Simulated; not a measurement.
All by the program, PBEsol, independent particles, without spin-orbit coupling, without spin polarisation; meshes and broadenings differ.

Task: Order these by Drude plasma energy along the first axis, lowest first.
A. As (R-3m), 21.5 Å³ an atom
B. TiSi2 (Fddd), 14.0 Å³ an atom
C. HfB2 (P6/mmm), 9.9 Å³ an atom
D. Hf (P6_3/mmc), 22.4 Å³ an atom

Result: A (2.98 eV), D (4.10 eV), C (4.73 eV), B (5.22 eV).

For reference: Hf, a metal, with a Drude term, main peak of the conductivity above 1 eV at 2.33 eV; HfB2, a metal, with a Drude term, main peak of the conductivity above 1 eV at 8.62 eV; As, a metal, with a Drude term, main peak of the conductivity above 1 eV at 3.01 eV; TiSi2, a metal, with a Drude term, main peak of the conductivity above 1 eV at 5.10 eV.

Measured cost of this study's runs, whether or not they are used above (cutoff 420 eV), on shared hosts:

| run | level | formula | atoms | k-mesh | dense mesh | hardware | wall time |
| --- | --- | --- | --- | --- | --- | --- | --- |
| SCF and bands | PBEsol | Hf | 2 | 9×9×5 | – | 4 threads of Intel Xeon at 2.50GHz (Skylake/Cascade Lake) | 3.6 s |
| SCF and optical response | PBEsol | Hf | 2 | 11×11×6 | 15×15×8 | 4 threads of Intel Xeon at 2.50GHz (Skylake/Cascade Lake) | 81 s |
| SCF and bands | PBEsol | HfB2 | 3 | 9×9×7 | – | 4 threads of Intel Xeon at 2.50GHz (Skylake/Cascade Lake) | 2.4 s |
| SCF and optical response | PBEsol | HfB2 | 3 | 12×12×9 | 15×15×11 | 4 threads of Intel Xeon at 2.50GHz (Skylake/Cascade Lake) | 3.7 min |
| SCF and bands | PBEsol | As | 2 | 8×8×8 | – | 4 threads of AMD EPYC (Zen 3) | 4.7 s |
| SCF and optical response | PBEsol | As | 2 | 10×10×10 | 10×10×10 | 4 threads of AMD EPYC (Zen 3) | 3 min |
| SCF and bands | PBE | TiSi2 | 6 | 6×6×6 | – | 4 threads of Arm Neoverse V2 | 3.6 s |
| SCF and optical response | PBEsol | TiSi2 | 6 | 6×6×6 | 8×8×8 | 4 threads of Arm Neoverse V2 | 87 s |
